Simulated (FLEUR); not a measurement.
# Collinear magnetic orders of TbS with FLEUR

Does TbS prefer parallel or opposed moments?

Calculated with FLEUR MaX-R8.1; PBE with U = 6.7 eV, J = 0.7 eV on Tb f; all-electron FLAPW, Dirac cores, scalar-relativistic bands.

## 1. The structure

Symmetry: Fm-3m, No. 225, cubic system. Conventional cell: a = 5.516 Å, b = 5.516 Å, c = 5.516 Å, α = 90.00°, β = 90.00°, γ = 90.00°. Nearest to Tb lie 6 S at 2.76 Å. S has 6 Tb at 2.76 Å nearest. Farther neighbours and most contacts between anions are not listed.

Coordinates:

```xyz
2
Lattice="0.0000 2.7580 2.7580 2.7580 0.0000 2.7580 2.7580 2.7580 0.0000" Properties=species:S:1:pos:R:3 pbc="T T T"
Tb    0.0000    0.0000    0.0000
S     2.7580    2.7580    2.7580
```

## 2. Run 1 (ferro +)

The parallel start is the test of whether parallel moments hold. A Hubbard U acts on the open shell, since semilocal functionals spread its electrons too much.

The file n_mmp_mat seeds the f occupations with whole cubic orbitals by Hund's first rule, so that the U acts from the first pass. inpgen writes inp.xml from crystal.txt; cutoffs, mixing, functional, smearing and local orbitals are then set in the file. The k list default-1 (kpts.xml, not shown) is a Γ-centred 6×6×6 mesh; where the ranks do not divide the number of points, some are split in two of half the weight.

Contents of inp.xml:

```
<?xml version="1.0" encoding="UTF-8" standalone="no"?>
<fleurInput fleurInputVersion="0.39">
   <comment>
      TbS
   </comment>
   <calculationSetup>
      <cutoffs Kmax="3.73" Gmax="11.2" GmaxXC="11.2" numbands="0"/>
      <scfLoop itmax="130" minDistance="0.0001" maxIterBroyd="15" imix="Anderson" alpha="0.05" precondParam="0.0" spinf="2.0" sdNocoIR="T"/>
      <coreElectrons ctail="T" frcor="F" kcrel="0" coretail_lmax="0"/>
      <xcFunctional name="pbe" relativisticCorrections="F"/>
      <magnetism jspins="2"/>
      <soc l_soc="F" theta="0.0" phi="0.0" spav="F"/>
      <expertModes spex="0" secvar="F"/>
      <geometryOptimization l_f="F" forcealpha="1.0" forcemix="BFGS" epsdisp="0.00001" epsforce="0.00001"/>
      <ldaU l_linMix="F" mixParam="0.05" spinf="1.0"/>
   </calculationSetup>
   <cell>
      <bzIntegration valenceElectrons="25.0" mode="hist" fermiSmearingEnergy="0.00110248">
         <kPointListSelection listName="default-1"/>
         <xi:include xmlns:xi="http://www.w3.org/2001/XInclude" href="kpts.xml"> </xi:include>
      </bzIntegration>
      <xi:include xmlns:xi="http://www.w3.org/2001/XInclude" href="sym.xml"> </xi:include>
      <bulkLattice scale="1.0">
         <bravaisMatrix>
            <row-1>    0.0000000000000000     5.2118646516467999     5.2118646516467999</row-1>
            <row-2>    5.2118646516467999     0.0000000000000000     5.2118646516467999</row-2>
            <row-3>    5.2118646516467999     5.2118646516467999     0.0000000000000000</row-3>
         </bravaisMatrix>
      </bulkLattice>
   </cell>
   <atomSpecies>
      <species name="Terbium (T6.001" element="Tb" atomicNumber="65">
         <mtSphere radius="2.8" gridPoints="925" logIncrement="0.014"/>
         <atomicCutoffs lmax="10" lnonsphr="8"/>
         <electronConfig flipSpins="F">
            <coreConfig>(1s1/2) (2s1/2) (2p1/2) (2p3/2) (3s1/2) (3p1/2) (3p3/2) (4s1/2) (3d3/2) (3d5/2) (4p1/2) (4p3/2) (4d3/2) (4d5/2)</coreConfig>
            <valenceConfig>(5s1/2) (5p1/2) (5p3/2) (6s1/2) (4f5/2) (4f7/2)</valenceConfig>
            <stateOccupation state="(4f5/2)" spinUp="3.0" spinDown="0.8571428571429"/>
            <stateOccupation state="(4f7/2)" spinUp="4.0" spinDown="1.1428571428571"/>
         </electronConfig>
         <energyParameters s="6" p="6" d="5" f="4"/>
         <ldaU l="3" U="6.7" J="0.7" l_amf="F"/>
         <lo type="SCLO" l="0" n="5" eDeriv="0"/>
         <lo type="SCLO" l="1" n="5" eDeriv="0"/>
      </species>
      <species name="Sulfur (S)" element="S" atomicNumber="16">
         <mtSphere radius="2.01" gridPoints="665" logIncrement="0.017"/>
         <atomicCutoffs lmax="8" lnonsphr="6"/>
         <electronConfig flipSpins="F">
            <coreConfig>(1s1/2) (2s1/2) (2p1/2) (2p3/2)</coreConfig>
            <valenceConfig>(3s1/2) (3p1/2) (3p3/2)</valenceConfig>
            <stateOccupation state="(3p1/2)" spinUp="0.666667" spinDown="0.666667"/>
            <stateOccupation state="(3p3/2)" spinUp="1.333333" spinDown="1.333333"/>
         </electronConfig>
         <energyParameters s="3" p="3" d="3" f="4"/>
      </species>
   </atomSpecies>
   <atomGroups>
      <atomGroup species="Terbium (T6.001">
         <relPos label="                   1">.0000000000 .0000000000 .0000000000</relPos>
         <force calculate="T" relaxXYZ="TTT"/>
      </atomGroup>
      <atomGroup species="Sulfur (S)">
         <relPos label="                   2">1.000/2.000 1.000/2.000 1.000/2.000</relPos>
         <force calculate="T" relaxXYZ="TTT"/>
      </atomGroup>
   </atomGroups>
   <output dos="F" band="F" slice="F">
      <bandDOS minEnergy="-.5*Htr" maxEnergy="0.5*Htr" sigma="0.015" storeEVData="T"/>
      <plotting iplot="0" polar="F">
         <plot TwoD="T" vec1="  1.0  0.0  0.0" vec2="  0.0  1.0  0.0" vec3="  0.0  0.0  1.0" zero="  0.0  0.0  0.0" file="plot"/>
      </plotting>
      <moessbauerParams electricFieldGradient="F" isomerShift="F" coreHyperfine="F" valenceHyperfine="F"/>
   </output>
</fleurInput>
```

Contents of crystal.txt:

```
TbS
&input film=F cartesian=F /
0.00000000000  2.75800000000  2.75800000000
2.75800000000  0.00000000000  2.75800000000
2.75800000000  2.75800000000  0.00000000000
1.8897261246
1.0 1.0 1.0

2
65 0.00000000000  0.00000000000  0.00000000000 : 6.001
16 0.50000000000  0.50000000000  0.50000000000

&kpt div1=6 div2=6 div3=6 gamma=T /
```

The run is started by

```bash
OMP_NUM_THREADS=1 inpgen -f crystal.txt > inpgen.log  # inp.xml is then edited as shown
OMP_NUM_THREADS=1 mpirun -n 4 fleur_MPI > fleur.log
```

Log:

```text
Welcome to FLEUR        (www.flapw.de)
      MaX-Release 8.1          (www.max-centre.eu)

 ========== k-point set info ==========
 Selected k-point list: default-1
 k-point list type: mesh
 6 x 6 x 6
 Number of k points: 16

 ------------Calculation Setup---------------------------
 Number of MPI-tasks      :            4
 Number of PE/node        :            4
 Number of OMP-threads    :            1
 k-points in parallel     :            4
 pe's per k-point         :            1
 No of k-point loops      :            4
 Eigenvalue solver        :       lapack
 Number of basis functions:          274
 Approximate size of matrices (H+S) per k-point:         0.001 GB
 --------------------------------------------------------
 Iteration:     1   Distance:      40.06331940 me/bohr^3
 Iteration:     2   Distance:      35.14408894 me/bohr^3
 Iteration:     3   Distance:      34.72926983 me/bohr^3
 Iteration:     4   Distance:      27.85221719 me/bohr^3
 Iteration:     5   Distance:      14.37470400 me/bohr^3
 Iteration:     6   Distance:       8.16270336 me/bohr^3
 Iteration:     7   Distance:       3.03356681 me/bohr^3
 Iteration:     8   Distance:       1.06775750 me/bohr^3
 Iteration:     9   Distance:       1.07596553 me/bohr^3
 Iteration:    10   Distance:       0.23910277 me/bohr^3
 Iteration:    11   Distance:       0.14859107 me/bohr^3
 Iteration:    12   Distance:       0.03714460 me/bohr^3
 Iteration:    13   Distance:       0.03008692 me/bohr^3
 Iteration:    14   Distance:       0.00302032 me/bohr^3
 Iteration:    15   Distance:       0.00046619 me/bohr^3
 Iteration:    16   Distance:       0.00044592 me/bohr^3
 Iteration:    17   Distance:       0.00032121 me/bohr^3
 Iteration:    18   Distance:       0.00009978 me/bohr^3

 ********************************************************************
 Run finished successfully
 Stop message:
   all done
 ********************************************************************

--- out.xml (last complete iteration) ---
<iteration numberForCurrentRun="   18" overallNumber="   18">
         [... left out ...]
         <bandgap value="0.0474509002" units="eV"/>
         <sumValenceSingleParticleEnergies value="-3.3276924601" units="Htr"/>
         <FermiEnergy value="0.3995863667" units="Htr"/>
         <valenceDensity>
            <mtCharges spin="1">
               <mtCharge atomType="1" total="11.6147877" s="1.0749202" p="3.0147055" d="0.5223034" f="6.9954056"/>
               <mtCharge atomType="2" total="1.9996541" s="0.6786541" p="1.2911097" d="0.0284573" f="0.0011831"/>
            </mtCharges>
            <mtCharges spin="2">
               <mtCharge atomType="1" total="5.5907146" s="1.0685933" p="2.9969496" d="0.4455154" f="1.0720900"/>
               <mtCharge atomType="2" total="2.0271175" s="0.6823563" p="1.3168268" d="0.0267859" f="0.0009660"/>
            </mtCharges>
            <spinDependentCharge spin="1" total="15.5164615" interstitial="1.9020196" mtSpheres="13.6144418"/>
            <spinDependentCharge spin="2" total="9.4835385" interstitial="1.8657065" mtSpheres="7.6178321"/>
            <totalCharge value="25.0000000000"/>
         </valenceDensity>
         [... left out ...]
         <allElectronCharges>
            <spinDependentCharge spin="1" total="43.5164614" interstitial="1.9021471" mtSpheres="41.6143144"/>
            <spinDependentCharge spin="2" total="37.4835385" interstitial="1.8658348" mtSpheres="35.6177038"/>
            <totalCharge value="80.9999999884"/>
         </allElectronCharges>
         <magneticMomentsInMTSpheres units="muBohr">
            <globalMagMoment atomType="1" vec="0.00000   0.00000   6.02407"/>
            <localMagMoment atomType="1" vec="0.00000   0.00000   6.02407"/>
            <globalMagMoment atomType="2" vec="0.00000   0.00000  -0.02746"/>
            <localMagMoment atomType="2" vec="0.00000   0.00000  -0.02746"/>
         </magneticMomentsInMTSpheres>
         <moessbauerParams unitsHFF="kG" unitsIS="e/bohr^3" unitsEFG="Htr/bohr^2">
         </moessbauerParams>
         <totalEnergy value="   -12118.4419169046" units="Htr">
            <sumOfEigenvalues value="    -7425.9687381329">
               <coreElectrons value="-7422.6410456728"/>
               <valenceElectrons value="-3.3276924601"/>
            </sumOfEigenvalues>
            <densityCoulombPotentialIntegral value="-20274.5280306377"/>
            <densityEffectivePotentialIntegral value="-20644.3366323422"/>
            <chargeDenXCDenIntegral value="-283.1759185179"/>
            <FockExchangeEnergyValence value="0.0000000000"/>
            <FockExchangeEnergyCore value="0.0000000000"/>
            <atomTypeDependentContributions atomType="1">
               <electronNucleiInteractionDifferentMTs value="14406.2778239994"/>
               <MadelungTerm value="-30.6139006391"/>
            </atomTypeDependentContributions>
            <atomTypeDependentContributions atomType="2">
               <electronNucleiInteractionDifferentMTs value="470.6630554950"/>
               <MadelungTerm value="-9.6951465398"/>
            </atomTypeDependentContributions>
            <dftUCorrection value="-0.8800493962"/>
            <tkbTimesEntropy value="0.0000655900"/>
            <freeEnergy value="-12118.4419824946"/>
            <extrapolationTo0K value="-12118.4419496996"/>
         </totalEnergy>
         <ldaUDensityMatrix>
            <densityMatrixFor spin="1" atomType="1" uIndex="1" l="3" U="6.70000000" J="0.70000000">
               (+1.00059,+0.00000) (+0.00000,+0.00000) (+0.00000,+0.00000) (+0.00000,+0.00000) (+0.00228,+0.00000) (+0.00000,+0.00000) (+0.00000,+0.00000)
               (+0.00000,+0.00000) (+0.99653,+0.00000) (+0.00000,+0.00000) (+0.00000,+0.00000) (+0.00000,+0.00000) (+0.00111,+0.00000) (+0.00000,+0.00000)
               (+0.00000,+0.00000) (+0.00000,+0.00000) (+0.99941,+0.00000) (+0.00000,+0.00000) (+0.00000,+0.00000) (+0.00000,+0.00000) (+0.00228,+0.00000)
               (+0.00000,+0.00000) (+0.00000,+0.00000) (+0.00000,+0.00000) (+1.00236,+0.00000) (+0.00000,+0.00000) (+0.00000,+0.00000) (+0.00000,+0.00000)
               (+0.00228,+0.00000) (+0.00000,+0.00000) (+0.00000,+0.00000) (+0.00000,+0.00000) (+0.99941,+0.00000) (+0.00000,+0.00000) (+0.00000,+0.00000)
               (+0.00000,+0.00000) (+0.00111,+0.00000) (+0.00000,+0.00000) (+0.00000,+0.00000) (+0.00000,+0.00000) (+0.99653,+0.00000) (+0.00000,+0.00000)
               (+0.00000,+0.00000) (+0.00000,+0.00000) (+0.00228,+0.00000) (+0.00000,+0.00000) (+0.00000,+0.00000) (+0.00000,+0.00000) (+1.00059,+0.00000)
            </densityMatrixFor>
            <densityMatrixFor spin="2" atomType="1" uIndex="1" l="3" U="6.70000000" J="0.70000000">
               (+0.01543,+0.00000) (+0.00000,+0.00000) (+0.00000,+0.00000) (+0.00000,+0.00000) (+0.00794,+0.00000) (+0.00000,+0.00000) (+0.00000,+0.00000)
               (+0.00000,+0.00000) (+0.49850,+0.00000) (+0.00000,+0.00000) (+0.00000,+0.00000) (+0.00000,+0.00000) (-0.49332,+0.00000) (+0.00000,+0.00000)
               (+0.00000,+0.00000) (+0.00000,+0.00000) (+0.01133,+0.00000) (+0.00000,+0.00000) (+0.00000,+0.00000) (+0.00000,+0.00000) (+0.00794,+0.00000)
               (+0.00000,+0.00000) (+0.00000,+0.00000) (+0.00000,+0.00000) (+0.02158,+0.00000) (+0.00000,+0.00000) (+0.00000,+0.00000) (+0.00000,+0.00000)
               (+0.00794,+0.00000) (+0.00000,+0.00000) (+0.00000,+0.00000) (+0.00000,+0.00000) (+0.01133,+0.00000) (+0.00000,+0.00000) (+0.00000,+0.00000)
               (+0.00000,+0.00000) (-0.49332,+0.00000) (+0.00000,+0.00000) (+0.00000,+0.00000) (+0.00000,+0.00000) (+0.49850,+0.00000) (+0.00000,+0.00000)
               (+0.00000,+0.00000) (+0.00000,+0.00000) (+0.00794,+0.00000) (+0.00000,+0.00000) (+0.00000,+0.00000) (+0.00000,+0.00000) (+0.01543,+0.00000)
            </densityMatrixFor>
         </ldaUDensityMatrix>
         <ldaUDensityMatrixConvergence>
            <distance spin="1" distance="0.000000"/>
            <distance spin="2" distance="0.000001"/>
         </ldaUDensityMatrixConvergence>
         <densityConvergence units="me/bohr^3">
            <chargeDensity spin="1" distance="0.0000506634"/>
            <chargeDensity spin="2" distance="0.0000683857"/>
            <overallChargeDensity distance="0.0000673058"/>
            <spinDensity distance="0.0000997833"/>
         </densityConvergence>
      </iteration>
```

Run time: 14 s. Hardware: 4 MPI ranks of Intel Xeon Platinum 8375C at 2.90GHz (Ice Lake), shared host; peak memory 0.26 GiB; 54 s of CPU time.

Read from the output:

| Property | Result |
| --- | --- |
| free energy | -329759.6055 eV |
| program's band gap on this mesh (in a metal only a level spacing) | 0.04745 eV |
| magnetization | 6.033 μB |
| final state | ferromagnetic |
| largest moment | 6.024 μB |

After 18 cycles the largest moment stands at 6.02 μB.

[end of part 1 of 3]

[Logs and program files are shortened in this print: banners, set-up blocks, solver, clock and traceback lines can be left out without a mark of their own.]

[Logs are printed without paths, hosts, clocks, repeated set-up lines and the standing remarks that a program may print on its own settings, such as how far it seeks lower states.]

[Hosts, paths, dates, database ids (printed as entryN), source tags and the programs' standing remarks are cut or masked in the printed files.]

[Where a cell is said to come from a database of computed structures, the database is the Materials Project.]
